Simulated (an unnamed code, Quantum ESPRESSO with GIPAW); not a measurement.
# NMR parameters of a model of aluminoborate glass, Al4B8Li6O21, part 2 of 2

LAMMPS, the unnamed code and Quantum ESPRESSO with GIPAW; PBE.

So far. Step 1 (Electric field gradients): Valence density in the ac plane at fractional y = 0.246, with atoms of Al and B and Li and O within 0.2 Å of it. It is the smooth field of the valence electrons, not physical close to the nuclei.

## 4. NMR parameters atom by atom (continued)

Gathered by surroundings (P_Q = |C_Q| (1 + η²/3)^½):

```
nucleus      surroundings  atoms  scale  mean (ppm)    range (ppm)  mean P_Q (MHz)
   27Al             Al[4]      3  δ_iso        71.4   65.4 to 79.6            5.27
   27Al             Al[5]      1  δ_iso        35.3              -            6.23
    11B              B[3]      7  δ_iso        15.8   12.7 to 18.2            2.55
    11B              B[4]      1  δ_iso         1.2              -            0.42
    7Li             Li[3]      2  δ_iso        0.00  -0.09 to 0.08           0.342
    7Li             Li[4]      3  δ_iso       -0.14  -0.43 to 0.04           0.252
    7Li             Li[5]      1  δ_iso       -1.75              -           0.098
    17O  non-bridging B-O      2  δ_iso        95.7  77.7 to 113.7            4.03
    17O    bridging B-O-B      5  δ_iso        91.7  71.1 to 101.7            6.96
    17O    O on 3 (AlAlB)      1  δ_iso        67.0              -            4.46
    17O   bridging Al-O-B     12  δ_iso        64.1   46.5 to 83.6            5.12
    17O   O on 3 (AlAlAl)      1  δ_iso        19.4              -            3.48
```

Simulated spectrum: 27Al fast MAS, 9.4 T (104.4 MHz), central transition to second order, lines broadened by 4 ppm; rigid lattice, with dipolar and J couplings and satellite transitions left out.

δ (ppm), intensity and a bar:
```
     99.2       0.00 
     95.4       0.00 
     91.6       0.00 
     87.8       0.00 
     84.0       0.00 
     80.3       0.04 #
     76.5       0.12 ###
     72.7       0.14 ####
     68.9       0.21 ######
     65.1       0.48 ##############
     61.3       1.00 ##############################
     57.6       0.86 ##########################
     53.8       0.47 ##############
     50.0       0.32 ##########
     46.2       0.27 ########
     42.4       0.23 #######
     38.6       0.22 #######
     34.8       0.18 #####
     31.1       0.18 #####
     27.3       0.18 #####
     23.5       0.19 ######
     19.7       0.20 ######
     15.9       0.25 ########
     12.1       0.28 #########
     11.8       0.28 #########
      8.3       0.20 ######
      4.6       0.10 ###
      0.8       0.08 ##
     -3.0       0.07 ##
     -6.8       0.06 ##
    -10.6       0.03 #
    -14.4       0.01 
    -18.2       0.00 
    -21.9       0.00 
    -25.7       0.00 
    -29.5       0.00 
    -33.0       0.00
```

Well-separated maxima, weaker and overlapping ones left out (ppm: height): 61.3: 1.00, 11.8: 0.28.

Simulated spectrum: 11B fast MAS, 11.7 T (159.9 MHz), central transition to second order, lines broadened by 1.2 ppm; rigid lattice, with dipolar and J couplings and satellite transitions left out.

δ (ppm), intensity and a bar:
```
     23.5       0.00 
     22.6       0.00 
     21.6       0.00 
     20.7       0.00 
     19.8       0.00 
     18.9       0.01 
     18.0       0.04 #
     17.0       0.09 ###
     16.1       0.14 ####
     15.2       0.31 #########
     14.3       0.56 #################
     13.4       0.68 ####################
     12.4       0.75 #######################
     11.5       0.92 ############################
     11.1       0.94 ############################
     10.6       0.91 ###########################
      9.7       0.82 #########################
      8.8       0.78 #######################
      7.8       0.80 ########################
      7.2       0.83 #########################
      6.9       0.81 ########################
      6.0       0.67 ####################
      5.1       0.51 ###############
      4.2       0.40 ############
      3.2       0.27 ########
      2.3       0.21 ######
      1.4       0.81 ########################
      1.0       1.00 ##############################
      0.5       0.58 #################
     -0.4       0.09 ###
     -1.3       0.04 #
     -2.3       0.02 #
     -3.2       0.01 
     -4.1       0.00 
     -5.0       0.00 
     -5.9       0.00 
     -6.9       0.00 
     -7.8       0.00 
     -8.6       0.00
```

Well-separated maxima, weaker and overlapping ones left out (ppm: height): 11.1: 0.94, 7.2: 0.83, 1.0: 1.00.

## 5. Beside measured glasses

The compositions differ from the model's, so these are comparisons of like units and no test of the model as a whole.

```
nucleus  unit  quantity  model, mean  atoms  measured                                                    in                                                                                                     source
    11B  B[4]     δ_iso      1.2 ppm      1     0 ppm  magnesium, lithium, and sodium aluminoborate glasses  “Structural Dependence of Chemical Durability in Modified Aluminoborate Glasses” (2018; arxiv:1805.05191)
```

## 6. Summary of results

* non-bridging anions per network cation: 0.17
* share of four-coordinate boron: 1 of 8
* 27Al, Al with 4 neighbours: 3 atoms, mean δ_iso 71.4 ppm, mean P_Q 5.27 MHz
* 27Al, Al with 5 neighbours: 1 atom, mean δ_iso 35.3 ppm, mean P_Q 6.23 MHz
* 11B, B with 3 neighbours: 7 atoms, mean δ_iso 15.8 ppm, mean P_Q 2.55 MHz
* 11B, B with 4 neighbours: 1 atom, mean δ_iso 1.2 ppm, mean P_Q 0.42 MHz
* 7Li, Li with 3 neighbours: 2 atoms, mean δ_iso 0.00 ppm, mean P_Q 0.34 MHz
* 7Li, Li with 4 neighbours: 3 atoms, mean δ_iso -0.14 ppm, mean P_Q 0.25 MHz
* 7Li, Li with 5 neighbours: 1 atom, mean δ_iso -1.75 ppm, mean P_Q 0.10 MHz
* 17O, non-bridging B-O: 2 atoms, mean δ_iso 95.7 ppm, mean P_Q 4.03 MHz
* 17O, bridging B-O-B: 5 atoms, mean δ_iso 91.7 ppm, mean P_Q 6.96 MHz
* 17O, O on 3 (AlAlB): 1 atom, mean δ_iso 67.0 ppm, mean P_Q 4.46 MHz
* 17O, bridging Al-O-B: 12 atoms, mean δ_iso 64.1 ppm, mean P_Q 5.12 MHz
* 17O, O on 3 (AlAlAl): 1 atom, mean δ_iso 19.4 ppm, mean P_Q 3.48 MHz

**Reading.** The 39 atoms fall into 12 classes of surroundings; 27Al covers δ_iso 35.3 to 79.6 ppm over Al[4] and Al[5]. Higher coordination shields Al: the mean shift drops by 36 ppm for each further neighbour, judged on single atoms in some classes. Higher coordination shields B: the mean shift drops by 15 ppm for each further neighbour, judged on single atoms in some classes. Planar BO3 has the far larger coupling (P_Q 2.6 against 0.4 MHz), which broadens its line and pulls it towards the narrow BO4 line, the more so the weaker the magnet. The 7Li shift falls as the mean bond lengthens (correlation -0.79 over 6 atoms). Non-bridging oxygens have smaller couplings than bridging ones (mean P_Q 4.0 against 5.7 MHz), as their bonds to the modifiers are more ionic. The model's mean 11B shift in B[4] lies 1.2 ppm from the measured value. Not shown: 1 further run without a result: gipaw.x (a loose SCF threshold) reached its time limit. The shares of structural units belong to this one small cell, cooled at 100 K/ps, and are not those of a real glass; strain and the lack of motion tend to raise C_Q of tetrahedral and modifier sites. In tests on four oxide crystals this set-up gave field gradients 4 to 9 % above those of a second PAW code at oxygen, and 6 % below at Al in corundum. The k mesh (2×2×2, shifted) is coarse and was not converged for this cell.

Wall times in the study that this comes from, which may hold more runs than are used here (PBE, Li6Al4B8O21, 39 atoms, k-mesh 2×2×2), on shared hosts:

| program | run | cutoff | hardware | wall time |
| --- | --- | --- | --- | --- |
| unnamed code | SCF and fields at the nuclei | 420 eV | 4 threads of Arm Neoverse V1 | 17 s |

Each time is that of one step. Some steps read the files of earlier runs, which need not all be listed here.

[Logs are printed without paths, hosts, clocks, repeated set-up lines and the standing remarks that a program may print on its own settings, such as how far it seeks lower states.]

[Hosts, paths, dates, database ids (printed as entryN), source tags and the programs' standing remarks are cut or masked in the printed files.]

[Where a shifted k mesh is named, it is that of the shielding runs; field gradients and relaxations by the unnamed code can have run on the unshifted mesh.]

[This study's Quantum ESPRESSO runs used a patched development version (8.0dev).]
